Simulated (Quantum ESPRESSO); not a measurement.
# Band extrema and thermoelectric coefficients of KF (Carobbiite)

Wanted: the gap, valleys, effective masses and constant-relaxation-time transport of KF (Carobbiite).

Program: Quantum ESPRESSO 7.5. Level of theory: DFT PBE, scalar-relativistic, plane waves, PseudoDojo stringent norm-conserving pseudopotentials. Results are calculated unless marked as measured.

### Step 1. The structure

It takes space group Fm-3m (No. 225, cubic). Conventional cell: a = 5.344 Å, b = 5.344 Å, c = 5.344 Å, α = 90.00°, β = 90.00°, γ = 90.00°. Nearest to K lie 6 F at 2.67 Å. Nearest to F lie 6 K at 2.67 Å. Farther neighbours and most contacts between anions are not listed.

### Step 2. A first look on a coarse mesh

A coarse mesh with broad smearing shows cheaply whether there is a gap and how far the cell is from rest. The later settings follow from it.

File probe.in:

```
&control
   calculation = 'scf'
   prefix = 'x'
   outdir = './tmp'
   pseudo_dir = './pseudo'
   tprnfor = .true.
   tstress = .true.
   verbosity = 'high'
/
&system
   ibrav = 0
   nat = 2
   ntyp = 2
   ecutwfc = 84.0
   occupations = 'smearing'
   smearing = 'gaussian'
   degauss = 0.01
/
&electrons
   conv_thr = 1.0d-07
   mixing_beta = 0.7
   electron_maxstep = 100
/
ATOMIC_SPECIES
 K      39.0983  K.upf
 F      18.9984  F.upf
CELL_PARAMETERS angstrom
     0.000000000    2.671850000    2.671850000
     2.671850000    0.000000000    2.671850000
     2.671850000    2.671850000    0.000000000
ATOMIC_POSITIONS crystal
 K      0.000000000   0.000000000   0.000000000
 F      0.500000000   0.500000000   0.500000000
K_POINTS automatic
 6 6 6 0 0 0
```

On the command line:

```bash
OMP_NUM_THREADS=1 mpirun -n 4 pw.x -nk 4 -in probe.in > probe.out
```

Log:

```text
Program PWSCF v.7.5

     This program is part of the open-source Quantum ESPRESSO suite
     for quantum simulation of materials; please cite
         "P. Giannozzi et al., J. Phys.:Condens. Matter 21 395502 (2009);
         "P. Giannozzi et al., J. Phys.:Condens. Matter 29 465901 (2017);
         "P. Giannozzi et al., J. Chem. Phys. 152 154105 (2020);
     in publications or presentations arising from this work. More details at

     Message from routine setup:
     using ibrav=0 with symmetry is DISCOURAGED, use correct ibrav instead

     G-vector sticks info
     --------------------
     sticks:   dense  smooth     PW     G-vecs:    dense   smooth      PW
     Sum        1177    1177    349                26717    26717    4279

     Using Slab Decomposition

     bravais-lattice index     =            0
     lattice parameter (alat)  =       7.1405  a.u.
     unit-cell volume          =     257.4322 (a.u.)^3
     number of atoms/cell      =            2
     number of atomic types    =            2
     number of electrons       =        16.00
     number of Kohn-Sham states=           12
     kinetic-energy cutoff     =      84.0000  Ry
     charge density cutoff     =     336.0000  Ry
     scf convergence threshold =      1.0E-07
     mixing beta               =       0.7000
     number of iterations used =            8  plain     mixing
     Exchange-correlation= PBE
                           (   1   4   3   4   0   0   0)

     celldm(1)=   7.140456  celldm(2)=   0.000000  celldm(3)=   0.000000
     celldm(4)=   0.000000  celldm(5)=   0.000000  celldm(6)=   0.000000

     crystal axes: (cart. coord. in units of alat)
               a(1) = (   0.000000   0.707107   0.707107 )
               a(2) = (   0.707107   0.000000   0.707107 )
               a(3) = (   0.707107   0.707107   0.000000 )

     reciprocal axes: (cart. coord. in units 2 pi/alat)
               b(1) = ( -0.707107  0.707107  0.707107 )
               b(2) = (  0.707107 -0.707107  0.707107 )
               b(3) = (  0.707107  0.707107 -0.707107 )

     PseudoPot. # 1 for K  read from file:
     ./pseudo/K.upf
     Pseudo is Norm-conserving + core correction, Zval =  9.0
     Using radial grid of 2222 points,  6 beta functions with:
                l(1) =   0
                l(2) =   0
                l(3) =   1
                l(4) =   1
                l(5) =   2
                l(6) =   2

     PseudoPot. # 2 for F  read from file:
     ./pseudo/F.upf
     Pseudo is Norm-conserving + core correction, Zval =  7.0
     Using radial grid of  832 points,  5 beta functions with:
                l(1) =   0
                l(2) =   0
                l(3) =   1
                l(4) =   1
                l(5) =   2

     atomic species   valence    mass     pseudopotential
     K                 9.00    39.09830     K ( 1.00)
     F                 7.00    18.99840     F ( 1.00)

     48 Sym. Ops., with inversion, found

                                    s                        frac. trans.

      isym =  1     identity

 cryst.   s( 1) = (     1          0          0      )
                  (     0          1          0      )
                  (     0          0          1      )

 cart.    s( 1) = (  1.0000000 -0.0000000  0.0000000 )
                  ( -0.0000000  1.0000000  0.0000000 )
                  ( -0.0000000  0.0000000  1.0000000 )

      isym =  2     180 deg rotation - cart. axis [0,0,1]

 cryst.   s( 2) = (     0          1         -1      )
                  (     1          0         -1      )
                  (     0          0         -1      )

 cart.    s( 2) = ( -1.0000000  0.0000000  0.0000000 )
                  (  0.0000000 -1.0000000  0.0000000 )
                  (  0.0000000 -0.0000000  1.0000000 )

      isym =  3     180 deg rotation - cart. axis [0,1,0]

 cryst.   s( 3) = (     0         -1          1      )
                  (     0         -1          0      )
                  (     1         -1          0      )

 cart.    s( 3) = ( -1.0000000 -0.0000000 -0.0000000 )
                  (  0.0000000  1.0000000 -0.0000000 )
                  (  0.0000000  0.0000000 -1.0000000 )

      isym =  4     180 deg rotation - cart. axis [1,0,0]

 cryst.   s( 4) = (    -1          0          0      )
                  (    -1          0          1      )
                  (    -1          1          0      )

 cart.    s( 4) = (  1.0000000  0.0000000 -0.0000000 )
                  ( -0.0000000 -1.0000000 -0.0000000 )
                  ( -0.0000000 -0.0000000 -1.0000000 )

      isym =  5     180 deg rotation - cart. axis [1,1,0]

 cryst.   s( 5) = (    -1          0          1      )
[...]
cart.    s( 5) = ( -0.0000000  1.0000000 -0.0000000 )
[...]
isym =  6     180 deg rotation - cart. axis [1,-1,0]

 cryst.   s( 6) = (     0         -1          0      )
[...]
cart.    s( 6) = (  0.0000000 -1.0000000 -0.0000000 )
[...]
isym =  7      90 deg rotation - cart. axis [0,0,-1]

 cryst.   s( 7) = (     0          1          0      )
[...]
cart.    s( 7) = (  0.0000000  1.0000000  0.0000000 )
[...]
isym =  8      90 deg rotation - cart. axis [0,0,1]

 cryst.   s( 8) = (     1          0         -1      )
[...]
cart.    s( 8) = ( -0.0000000 -1.0000000  0.0000000 )
[...]
isym =  9     180 deg rotation - cart. axis [1,0,1]

 cryst.   s( 9) = (    -1          1          0      )
[...]
cart.    s( 9) = (  0.0000000  0.0000000  1.0000000 )
[...]
isym = 10     180 deg rotation - cart. axis [-1,0,1]

 cryst.   s(10) = (     0          0         -1      )
[...]
cart.    s(10) = ( -0.0000000  0.0000000 -1.0000000 )
[...]
isym = 11      90 deg rotation - cart. axis [0,1,0]

 cryst.   s(11) = (     0          0          1      )
[...]
cart.    s(11) = ( -0.0000000 -0.0000000  1.0000000 )
[...]
isym = 12      90 deg rotation - cart. axis [0,-1,0]

 cryst.   s(12) = (     1         -1          0      )
[...]
cart.    s(12) = (  0.0000000 -0.0000000 -1.0000000 )
[...]
isym = 13     180 deg rotation - cart. axis [0,1,1]

 cryst.   s(13) = (     1          0          0      )
[...]
cart.    s(13) = ( -1.0000000  0.0000000 -0.0000000 )
[...]
isym = 14     180 deg rotation - cart. axis [0,1,-1]

[...]
10.6242  12.1630  13.5853  13.5853

     occupation numbers
     1.0000   1.0000   1.0000   1.0000   1.0000   1.0000   1.0000   1.0000
     0.0000   0.0000   0.0000   0.0000

          k = 0.2357 0.0000-0.0000 (  3339 PWs)   bands (ev):

   -24.5477 -17.0818  -7.8804  -7.8804  -7.8739   1.1817   1.5090   1.5090
     8.6519  11.3705  12.9145  12.9145

     occupation numbers
     1.0000   1.0000   1.0000   1.0000   1.0000   1.0000   1.0000   1.0000
     0.0000   0.0000   0.0000   0.0000

          k = 0.3536 0.1179-0.1179 (  3348 PWs)   bands (ev):

   -24.5097 -17.1059  -8.0215  -7.9161  -7.9094   1.0156   1.3697   1.4150
     9.8909  10.9981  13.4186  13.5997

     occupation numbers
     1.0000   1.0000   1.0000   1.0000   1.0000   1.0000   1.0000   1.0000
     0.0000   0.0000   0.0000   0.0000

          k =-0.2357-0.4714 0.4714 (  3335 PWs)   bands (ev):

   -24.4786 -17.1290  -8.1265  -7.9602  -7.9090   0.9275   1.2383   1.2663
    10.7715  11.6557  13.3932  13.9265

     occupation numbers
     1.0000   1.0000   1.0000   1.0000   1.0000   1.0000   1.0000   1.0000
     0.0000   0.0000   0.0000   0.0000

          k =-0.1179-0.3536 0.3536 (  3350 PWs)   bands (ev):

   -24.4859 -17.1277  -8.0894  -7.9783  -7.8661   0.8950   1.2090   1.3428
    10.6590  11.5759  13.3283  13.7294

     occupation numbers
     1.0000   1.0000   1.0000   1.0000   1.0000   1.0000   1.0000   1.0000
     0.0000   0.0000   0.0000   0.0000

          k = 0.0000-0.2357 0.2357 (  3377 PWs)   bands (ev):

[...]
occupation numbers
[...]
k = 0.4714 0.0000-0.0000 (  3347 PWs)   bands (ev):

[...]
occupation numbers
[...]
k =-0.1179-0.5893 0.5893 (  3349 PWs)   bands (ev):

[...]
occupation numbers
[...]
k =-0.0000-0.4714 0.4714 (  3328 PWs)   bands (ev):

[...]
occupation numbers
[...]
k =-0.7071 0.0000 0.0000 (  3306 PWs)   bands (ev):

   -24.4631 -17.0762  -8.3836  -8.0382  -8.0382   1.3297   1.4823   1.4823
     9.7705  11.8647  13.3535  15.0551

     occupation numbers
     1.0000   1.0000   1.0000   1.0000   1.0000   1.0000   1.0000   1.0000
     0.0000   0.0000   0.0000   0.0000

          k =-0.2357-0.4714 0.7071 (  3360 PWs)   bands (ev):

   -24.4808 -17.1102  -8.1210  -8.0650  -7.9085   1.0459   1.2692   1.4269
    10.8370  10.9513  13.2244  14.4124

     occupation numbers
     1.0000   1.0000   1.0000   1.0000   1.0000   1.0000   1.0000   1.0000
     0.0000   0.0000   0.0000   0.0000

          k =-0.1179-0.3536 0.5893 (  3322 PWs)   bands (ev):

   -24.4662 -17.1122  -8.1781  -8.1293  -7.9099   1.0652   1.3106   1.3307
    11.1216  11.4561  12.9771  14.6673

     occupation numbers
     1.0000   1.0000   1.0000   1.0000   1.0000   1.0000   1.0000   1.0000
     0.0000   0.0000   0.0000   0.0000

          k =-0.7071 0.2357 0.0000 (  3332 PWs)   bands (ev):

   -24.4610 -17.0945  -8.2989  -8.1262  -7.9463   1.2215   1.3469   1.4207
    10.5071  12.1693  12.4924  14.9839

     occupation numbers
     1.0000   1.0000   1.0000   1.0000   1.0000   1.0000   1.0000   1.0000
     0.0000   0.0000   0.0000   0.0000

     the Fermi energy is     5.8271 ev

!    total energy              =    -109.64902160 Ry
     estimated scf accuracy    <          9.2E-09 Ry
     smearing contrib. (-TS)   =      -0.00000000 Ry
     internal energy E=F+TS    =    -109.64902160 Ry

     The total energy is F=E-TS. E is the sum of the following terms:
     one-electron contribution =     -41.34177476 Ry
     hartree contribution      =      28.32852044 Ry
     xc contribution           =     -24.01455425 Ry
     ewald contribution        =     -72.62121304 Ry

     convergence has been achieved in   7 iterations

     Forces acting on atoms (cartesian axes, Ry/au):

     atom    1 type  1   force =    -0.00000000    0.00000000    0.00000000
     atom    2 type  2   force =     0.00000000   -0.00000000   -0.00000000
     The non-local contrib.  to forces
     atom    1 type  1   force =     0.00000000    0.00000000    0.00000000
     atom    2 type  2   force =    -0.00000000   -0.00000000    0.00000000
     The ionic contribution  to forces
     atom    1 type  1   force =     0.00000000    0.00000000    0.00000000
     atom    2 type  2   force =     0.00000000   -0.00000000    0.00000000
     The local contribution  to forces
     atom    1 type  1   force =     0.00000000    0.00000000    0.00000000
     atom    2 type  2   force =    -0.00000000   -0.00000000   -0.00000000
     The core correction contribution to forces
     atom    1 type  1   force =     0.00000000   -0.00000000    0.00000000
     atom    2 type  2   force =    -0.00000000    0.00000000   -0.00000000
     The Hubbard contrib.    to forces
     atom    1 type  1   force =     0.00000000    0.00000000    0.00000000
     atom    2 type  2   force =     0.00000000    0.00000000    0.00000000
     The SCF correction term to forces
     atom    1 type  1   force =    -0.00000000   -0.00000000   -0.00000000
     atom    2 type  2   force =    -0.00000000    0.00000000   -0.00000000

     Total force =     0.000000     Total SCF correction =     0.000000

     Computing stress (Cartesian axis) and pressure

          total   stress  (Ry/bohr**3)                   (kbar)     P=       12.76
   0.00008671   0.00000000   0.00000000           12.76        0.00        0.00
   0.00000000   0.00008671   0.00000000            0.00       12.76        0.00
   0.00000000   0.00000000   0.00008671            0.00        0.00       12.76

     kinetic stress (kbar)  20210.89     -0.00     -0.00
                               -0.00  20210.89     -0.00
                               -0.00     -0.00  20210.89

     local   stress (kbar) -11570.14     -0.00      0.00
                               -0.00 -11570.14     -0.00
                                0.00     -0.00 -11570.14

     nonloc. stress (kbar)   3762.59      0.00     -0.00
                                0.00   3762.59     -0.00
                               -0.00     -0.00   3762.59

     hartree stress (kbar)   5395.94      0.00      0.00
                                0.00   5395.94      0.00
                                0.00      0.00   5395.94

     exc-cor stress (kbar)   -446.84      0.00     -0.00
                                0.00   -446.84     -0.00
                               -0.00     -0.00   -446.84

     corecor stress (kbar)  -3506.98     -0.00     -0.00
                               -0.00  -3506.98      0.00
                               -0.00      0.00  -3506.98

     ewald   stress (kbar) -13832.70     -0.00      0.00
                               -0.00 -13832.70      0.00
                                0.00      0.00 -13832.70

     hubbard stress (kbar)      0.00      0.00      0.00
                                0.00      0.00      0.00
                                0.00      0.00      0.00

     DFT-D   stress (kbar)      0.00      0.00      0.00
[...]
XDM     stress (kbar)      0.00      0.00      0.00
[...]
dft-nl  stress (kbar)      0.00      0.00      0.00
                                0.00      0.00      0.00
                                0.00      0.00      0.00

     TS-vdW  stress (kbar)      0.00      0.00      0.00
                                0.00      0.00      0.00
                                0.00      0.00      0.00

     MDB     stress (kbar)      0.00      0.00      0.00
                                0.00      0.00      0.00
                                0.00      0.00      0.00

     3D-RISM stress (kbar)      0.00      0.00      0.00
                                0.00      0.00      0.00
                                0.00      0.00      0.00

     Writing all to output data dir ./tmp/x.save/ :
     XML data file, charge density, pseudopotentials, collected wavefunctions

   JOB DONE.
```

The job ended after 4.2 s (4 MPI ranks of Arm Neoverse V1, shared host; peak memory 0.08 GiB).

Numbers from this step:

```
free energy                  : -1491.8509 eV
energy per atom              : -745.9255 eV
volume per atom              : 19.07 Å³
pressure                     : 1.276 GPa
gap on the ground-state mesh : 6.198 eV
```

The cell starts compressed (1.3 GPa), and the mesh shows a gap of 6.20 eV.

[end of part 1 of 5]

[Launcher and loader lines and one remark on files are left out of these logs.]

[Logs are printed without paths, hosts, clocks, repeated set-up lines and the standing remarks that a program may print on its own settings, such as how far it seeks lower states.]

[Hosts, paths, dates, database ids (printed as entryN), source tags and the programs' standing remarks are cut or masked in the printed files.]
